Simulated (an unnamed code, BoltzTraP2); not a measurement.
# SnBr2: band edges, effective masses and transport

Wanted: the gap, valleys, effective masses and constant-relaxation-time transport of SnBr2.

Main program and level: unnamed code; DFT PBEsol, scalar-relativistic, plane waves, PAW.

Report form: the programs' logs are mostly left out.

## (1) The structure

Symmetry: P-3m1, No. 164, trigonal system. The conventional cell has a = 4.330 Å, b = 4.330 Å, c = 6.560 Å, α = 90.00°, β = 90.00°, γ = 120.00°. Sn has 6 Br at 3.01 Å nearest. Br has 3 Sn at 3.01 Å nearest. Farther neighbours and most contacts between anions are not listed.

## (2) A first look on a coarse mesh

A coarse mesh with broad smearing shows cheaply whether there is a gap and how far the cell is from rest. The later settings follow from it.

Input file input.yaml:

```yaml
crystal:
  lattice:
    - [4.32981, 0.0, 0.0]
    - [-2.164905, 3.749725, 0.0]
    - [0.0, 0.0, 6.559905]
  atoms:
    - { symbol: Sn, position: [0.0, 0.0, 0.5] }
    - { symbol: Br, position: [0.666667, 0.333333, 0.244996] }
    - { symbol: Br, position: [0.333333, 0.666667, 0.755004] }
kpoints:
  mp_grid: { grid: [6, 6, 4] }
hamiltonian:
  xc: pbesol
scf:
  occupations: { method: gaussian, width: 0.1 }
output:
  forces: true
  stress: true
  eigenvalues: true
```

On the command line:

```bash
$ dft run input.yaml --threads 2 --pin off --max-ram 5120MiB --backend cpu --events-out ev --progress --plain --runs-dir out
```

It took 1.4 s on 2 threads of Arm Neoverse V2, shared host; peak memory 0.35 GiB; 2.6 s of CPU time.

This step gave:

* free energy: -11424.9118 eV
* pressure: -0.8428 GPa
* energy per atom: -3808.3039 eV
* volume per atom: 35.50 Å³
* VBM k: 0.3333, 0.3333, -0.5
* CBM k: 0, 0, -0.5
* gap on the ground-state mesh: 1.827 eV
* direct gap on the ground-state mesh: 2.029 eV

Force by atom:

```csv
atom,x (eV/Å),y (eV/Å),z (eV/Å),size
Sn1,0.000,0.000,0.000,0.000
Br2,0.000,0.000,0.141,0.141
Br3,0.000,0.000,-0.141,0.141
```

The cell starts near rest (-0.8 GPa), and the mesh shows a gap of 1.83 eV.

## (3) Relaxation

Gaps and masses hang on the geometry, which is therefore relaxed at this level first.

input.yaml, the sections that differ from step 2:

```yaml
kpoints:
  mp_grid: { grid: [9, 9, 4] }
scf:
  occupations: { method: gaussian, width: 0.02 }
relax:
  adjacent_minimum: "off"
  f_tol: 0.005
  max_steps: 80
  cell: { stress_tol: 0.05 }
# crystal, hamiltonian, output: as in step 2
```

It took 12 s on 2 threads; peak memory 0.4 GiB.

Step by step:

```csv
step,energy less that of the first step (eV),largest force component (eV/Å),pressure (GPa),volume (Å³)
1,0.0000,0.1413,-0.84,106.50
2,-0.0071,0.0452,0.07,105.04
3,-0.0081,0.0058,-0.04,104.45
4,-0.0083,0.0014,-0.01,103.91
5*,-0.0080,0.0014,-0.01,103.91
```

Relaxation steps marked * repeat the geometry before them on a plane-wave basis chosen anew for their cell, so energy and pressure can jump there.

Forces are held to the 12 operations that the run works with; a distortion that breaks them can't arise in this run.

```csv
"conventional cell, symmetrised",before,after,change
a (Å),4.330,4.285,-1.0 %
b (Å),4.330,4.285,-1.0 %
c (Å),6.560,6.535,-0.4 %
volume (Å³/atom),35.50,34.64,-2.4 %
```

The relaxed structure:

```xyz
3
Lattice="4.2850 0.0000 0.0000 -2.1425 3.7109 0.0000 0.0000 0.0000 6.5346" Properties=species:S:1:pos:R:3 pbc="T T T"
Sn    0.0000    0.0000    3.2673
Br    2.1425    1.2370    1.6056
Br    0.0000    2.4739    4.9290
```

Numbers from this step:

- free energy: -11424.9199 eV
- pressure: -0.009593 GPa
- energy per atom: -3808.3066 eV
- volume per atom: 34.64 Å³
- gap on the ground-state mesh: 1.787 eV
- direct gap on the ground-state mesh: 1.996 eV

The relaxation ends with a largest force component of 0.0014 eV/Å and a pressure of -0.01 GPa.

## (4) Tighter thresholds

The runs that follow take small differences, which need a base closer to rest than an ordinary relaxation gives.

Input file input.yaml:

```yaml
crystal:
  lattice:
    - [4.284954185, 0.0, 0.0]
    - [-2.1424770925, 3.7108791782, 0.0]
    - [0.0, 0.0, 6.5346409999]
  atoms:
    - { symbol: Sn, position: [0.0, 0.0, 0.5] }
    - { symbol: Br, position: [0.6666666667, 0.3333333333, 0.2457101607] }
    - { symbol: Br, position: [0.3333333333, 0.6666666667, 0.7542898393] }
kpoints:
  mp_grid: { grid: [9, 9, 4] }
hamiltonian:
  xc: pbesol
scf:
  occupations: { method: fixed }
output:
  forces: true
  stress: true
  eigenvalues: true
  write_density: true
  write_potential: true
  elf: true
  volumetric_format: npy
relax:
  adjacent_minimum: "off"
  f_tol: 0.001
  max_steps: 60
  cell: { stress_tol: 0.01 }
```

It took 7.9 s on 2 threads; peak memory 0.39 GiB; 15 s of CPU time.

Little changed from the start: no atom moved by 0.005 Å and no cell edge by 0.1 %.

This step gave:

| Quantity | Value |
| --- | --- |
| pressure | -2.25e-4 GPa |
| volume per atom | 34.63 Å³ |
| gap on the ground-state mesh | 1.785 eV |

ELF in the ac plane at fractional y = 0.333, with atoms of Br within 0.2 Å of it. It is the smooth field of the valence electrons, not physical close to the nuclei.

Ten even steps from '_' (0.01) to '@' (0.89), each cell a mean:
```
__..::..__________..________
::==++==--..________________
++**##**++--..____________::
**##%%##**==::__________..--
**##%%####++::__________..==
++**####**==::__________..--
==++++++==--..__________..::
::------::....____________..
::::::::::..______________..
::::::::::..______....____..
::::----::....::--====::....
::::--::::::--++######**--::
::::::::::--++%%@@@@@@%%**==
::......::++%%@@%%##%%@@%%**
==..____--##@@%%==__::##@@%%
++..____--##@@##..____**@@%%
++..____==%%@@%%==..::%%@@%%
==..____--##@@@@@@##%%@@@@%%
::______..++%%@@@@@@@@@@%%**
__________::==##%%%%%%##++::
____________..--++++++--..__
```
Columns run along a (4.3 Å), rows up along c (6.5 Å). Atoms in or near the plane, at fractional coordinates: Br at (0.67, 0.25).

Electrostatic potential energy in the ac plane at fractional y = 0.333, with atoms of Br within 0.2 Å of it. With pseudopotentials it is smooth inside the atoms' cores, unlike the true potential.

Values in eV, 21 rows by 14 columns, each cell a mean:
```
  9   9   9   9   9   9   9   9   9   9   9   9   9   9
  9   9   9   9   9   9   9   9   9   9   9   9   9   9
  8   8   7   8   8   9   9   9   9   9   9   9   9   9
  8   7   6   6   7   8   9   9   9   9   9   9   9   8
  7   6   5   5   6   8   8   9   9   9   9   9   9   8
  6   5   4   5   6   7   8   9   9   9   9   9   8   8
  6   5   5   5   6   7   8   8   8   9   9   8   8   7
  5   4   4   4   5   6   7   8   8   8   8   8   7   7
  4   3   2   3   4   6   7   8   8   8   8   8   7   6
  3   2   1   1   3   5   6   7   8   8   8   7   7   5
  3   1   0   1   3   5   6   7   7   7   7   7   7   5
  4   2   1   2   4   5   6   6   5   5   5   6   6   6
  5   4   4   4   5   6   5   2  -4  -8  -6   1   4   6
  6   6   6   6   6   6   3 -10 -32 -45 -38 -16   1   5
  7   7   7   7   7   5  -2 -35 -59 -62 -61 -45  -9   4
  7   8   8   8   8   5  -4 -44 -62 -62 -62 -53 -13   3
  8   9   9   9   8   6  -1 -35 -59 -62 -61 -44  -8   4
  8   9   9   9   9   7   4 -12 -34 -46 -40 -18   1   6
  9   9   9   9   9   8   7   3  -3  -8  -5   1   6   8
  9   9   9   9   9   9   8   7   6   5   6   7   8   9
  9   9   9   9   9   9   9   9   9   8   8   9   9   9
```
Columns run along a (4.3 Å; values clipped at the 3rd and 97th percentile), rows up along c (6.5 Å). Atoms in or near the plane, at fractional coordinates: Br at (0.67, 0.25).

Valence density in the ac plane at fractional y = 0.333, with atoms of Br within 0.2 Å of it. It is the smooth field of the valence electrons, not physical close to the nuclei.

Ten even steps from '0' (0.0 e/Å³) to '9' (1.1 e/Å³), each cell a mean:
```
00000000000000
00000000000000
00100000000000
11111000000000
11221000000000
12221000000000
11221000000000
11211000000000
11111000000000
11111000000000
11111000000000
11111011222111
10000123565421
10000136999742
10000259857962
10000259624973
00000149857962
00000136999741
00000013565310
00000001122100
00000000000000
```
Columns run along a (4.3 Å), rows up along c (6.5 Å). Atoms in or near the plane, at fractional coordinates: Br at (0.67, 0.25).

## (5) Band mesh and path

Transport needs the bands over the whole zone. They are solved at fixed density on 18×18×10 points, with empty bands.

Input file input.yaml:

```yaml
crystal:
  lattice:
    - [4.2847755372, 0.0, 0.0]
    - [-2.1423877686, 3.7107244647, 0.0]
    - [0.0, 0.0, 6.5335431391]
  atoms:
    - { symbol: Sn, position: [0.0, 0.0, 0.5] }
    - { symbol: Br, position: [0.6666666667, 0.3333333333, 0.2457250818] }
    - { symbol: Br, position: [0.3333333333, 0.6666666667, 0.7542749182] }
kpoints:
  mp_grid: { grid: [9, 9, 4] }
  band_path:
    path:
      - [[0.0, 0.0, 0.0], [0.5, 0.0, 0.0], [0.33333333, 0.33333333, 0.0], [0.0, 0.0, 0.0], [0.0, 0.0, 0.5], [0.5, 0.0, 0.5], [0.33333333, 0.33333333, 0.5], [0.0, 0.0, 0.5]]
      - [[0.5, 0.0, 0.5], [0.5, 0.0, 0.0]]
      - [[0.33333333, 0.33333333, 0.5], [0.33333333, 0.33333333, 0.0]]
    npoints: 8
hamiltonian:
  xc: pbesol
scf:
  occupations: { method: gaussian, width: 0.01 }
  n_extra_bands: 9
output:
  eigenvalues: true
  boltztrap: { nscf_kmesh: [18, 18, 10] }
checkpoint:
  read: start.run
  write: ck
  compress: false
  write_wavefunctions: false
  write_every: 100000
```

Elapsed: 16 s, on 2 threads; peak memory 0.57 GiB.

This step gave:

```
free energy     : -11424.9200 eV
energy per atom : -3808.3067 eV
```

The electronic bands at the labelled points (eV, zero at the Fermi level of the run; v1 is the highest filled band, c1 the lowest empty one):

```csv
point,v4,v3,v2,v1,c1,c2,c3,c4
Γ,-2.72,-2.72,-2.36,-2.06,1.15,2.64,2.64,5.86
halfway,-3.39,-2.53,-2.46,-1.14,1.72,2.70,2.96,5.42
M,-3.75,-2.89,-2.58,-1.38,1.80,3.10,3.75,4.58
halfway,-3.79,-2.96,-2.93,-1.29,2.44,3.18,3.69,5.02
K,-3.90,-3.10,-3.10,-1.29,3.20,3.20,3.59,5.85
halfway,-3.06,-3.00,-2.46,-1.09,2.21,2.44,3.15,5.61
Γ,-2.72,-2.72,-2.36,-2.06,1.15,2.64,2.64,5.86
halfway,-2.82,-2.65,-2.65,-1.45,1.03,2.57,2.57,6.13
A,-2.84,-2.61,-2.61,-1.10,0.89,2.51,2.51,6.45
halfway,-3.16,-2.97,-2.69,-1.25,1.92,2.98,3.03,5.58
L,-3.35,-2.81,-2.76,-1.58,2.03,3.21,3.38,5.21
halfway,-3.75,-2.65,-2.56,-1.19,2.33,2.93,3.31,5.80
H,-4.17,-2.52,-2.52,-0.89,2.57,2.57,3.44,6.80
halfway,-3.29,-2.79,-2.73,-1.14,2.18,2.75,3.21,5.70
A,-2.84,-2.61,-2.61,-1.10,0.89,2.51,2.51,6.45
jump to L,-3.35,-2.81,-2.76,-1.58,2.03,3.21,3.38,5.21
halfway,-3.64,-2.71,-2.69,-1.55,1.94,3.23,3.46,4.89
M,-3.75,-2.89,-2.58,-1.38,1.80,3.10,3.75,4.58
jump to H,-4.17,-2.52,-2.52,-0.89,2.57,2.57,3.44,6.80
halfway,-4.04,-2.79,-2.79,-1.09,2.88,2.88,3.52,6.16
K,-3.90,-3.10,-3.10,-1.29,3.20,3.20,3.59,5.85
```

The path shows an indirect gap of 1.79 eV (valence top at H, conduction bottom at A). The least direct gap is 2.00 eV.

## (6) Locating the extrema

An extremum need not lie on a mesh point. Small steps around each candidate give slope and curvature, and a Newton step moves towards the true extremum.

input.yaml, the sections that differ from step 5:

```yaml
kpoints:
  mp_grid: { grid: [9, 9, 4] }
output:
  eigenvalues: true
  eigenstates:
    kpoints:
      - [0.055555556, 0.222222222, -0.2]
      - [0.087630571, 0.206184715, -0.2]
      - [0.055555556, 0.25, -0.2]
      - [0.055555556, 0.222222222, -0.151091138]
      - [0.078236016, 0.230523847, -0.2]
      - [0.078236016, 0.191240137, -0.2]
      - [0.078236016, 0.210881992, -0.165416212]
      - [0.078236016, 0.210881992, -0.234583788]
      - [0.055555556, 0.241864077, -0.165416212]
      - [0.055555556, 0.241864077, -0.234583788]
      - [0.023480541, 0.23825973, -0.2]
      - [0.055555556, 0.194444444, -0.2]
      - [0.055555556, 0.222222222, -0.248908862]
      - [0.032875095, 0.213920597, -0.2]
      - [0.032875095, 0.253204308, -0.2]
      - [0.032875095, 0.233562453, -0.234583788]
      - [0.032875095, 0.233562453, -0.165416212]
      - [0.055555556, 0.202580367, -0.234583788]
      - [0.055555556, 0.202580367, -0.165416212]
# crystal, hamiltonian, scf, checkpoint: as in step 5
```

It took 3 s on 2 threads; peak memory 0.37 GiB; 5.8 s of CPU time.

## (7) Search between mesh points

input.yaml, the sections that differ from step 6:

```yaml
output:
  eigenvalues: true
  eigenstates:
    kpoints:
      - [0.016966601, 0.237791418, -0.197091393]
      - [0.027658273, 0.232445582, -0.197091393]
      - [0.016966601, 0.247050677, -0.197091393]
      - [0.016966601, 0.237791418, -0.18078844]
      - [0.024526755, 0.240558626, -0.197091393]
      - [0.024526755, 0.227464056, -0.197091393]
      - [0.024526755, 0.234011341, -0.185563464]
      - [0.024526755, 0.234011341, -0.208619323]
      - [0.016966601, 0.244338703, -0.185563464]
      - [0.016966601, 0.244338703, -0.208619323]
      - [0.00627493, 0.243137253, -0.197091393]
      - [0.016966601, 0.228532158, -0.197091393]
      - [0.016966601, 0.237791418, -0.213394347]
      - [0.009406448, 0.235024209, -0.197091393]
      - [0.009406448, 0.248118779, -0.197091393]
      - [0.009406448, 0.241571494, -0.208619323]
      - [0.009406448, 0.241571494, -0.185563464]
      - [0.016966601, 0.231244133, -0.208619323]
      - [0.016966601, 0.231244133, -0.185563464]
# crystal, kpoints, hamiltonian, scf, checkpoint: as in step 6
```

Elapsed: 3 s, on 2 threads; peak memory 0.37 GiB; 5.7 s of CPU time.

## (8) Curvature at the band edges

The curvature is taken from levels at small steps around each extremum, in 13 directions and at two step lengths.

input.yaml, the sections that differ from step 7:

```yaml
output:
  eigenvalues: true
  eigenstates:
    kpoints:
      - [0.0, 0.0, -0.5]
      - [0.005455546, -0.002727773, -0.5]
      - [0.0, 0.004724641, -0.5]
      - [0.0, 0.0, -0.491681235]
      - [0.003857653, 0.001411999, -0.5]
      - [0.003857653, -0.005269652, -0.5]
      - [0.003857653, -0.001928827, -0.494117745]
      - [0.003857653, -0.001928827, -0.505882255]
      [... 151 more points cut here ...]
# crystal, kpoints, hamiltonian, scf, checkpoint: as in step 7
```

The job ended after 8.2 s (2 threads; peak memory 0.42 GiB; 16 s of CPU time).

This step gave:

- gap: 1.786 eV
- least direct gap at the extrema: 1.996 eV

Principal masses from central differences at 0.008 and 0.03 1/Å; none where several bands meet, where no mass tensor could be fitted or where the gap at the point is too small for a parabola. Band extrema:

```csv
band,point,k1,k2,k3,valleys in the zone,degeneracy,E - E_VBM (eV),direct gap there (eV),m1 (m_e),m2 (m_e),m3 (m_e),DOS mass of one valley (m_e),conductivity mass (m_e),non-parabolicity (1/eV)
conduction,A,0,0,-0.5,1,1,1.786,1.996,0.289,0.289,1.19,0.464,0.387,-
valence,H,0.3333,0.3333,-0.5,2,1,0,3.463,0.874,0.874,0.946,0.897,0.896,-
valence,"(0,0.25,-0.2)",0.0019,0.2468,-0.1958,6,1,-0.1381,2.613,0.533,1.37,5.8,1.62,1.08,-
```

Cartesian directions of the cell. Directional masses, by row:

```csv
band,point,branch from the edge,offset from the edge (eV),m along 100 (m_e),m along 010 (m_e),m along 001 (m_e),m along 110 (m_e),m along 101 (m_e),m along 011 (m_e),m along 111 (m_e)
conduction,A,1,0,0.289,0.289,1.19,0.289,0.465,0.466,0.387
valence,H,1,0,0.873,0.873,0.943,0.873,0.909,0.911,0.896
valence,"(0,0.25,-0.2)",1,0,5.56,0.587,1.1,1.08,1.86,1.13,1.56
```

The refined gap is 1.786 eV, within a few meV of the value on the ground-state mesh.

(Part 1 of 2 ends here.)

[Launcher and loader lines and one remark on files are left out of these logs.]

[Logs are printed without paths, hosts, clocks, repeated set-up lines and the standing remarks that a program may print on its own settings, such as how far it seeks lower states.]

[Hosts, paths, dates, database ids (printed as entryN), source tags and the programs' standing remarks are cut or masked in the printed files.]
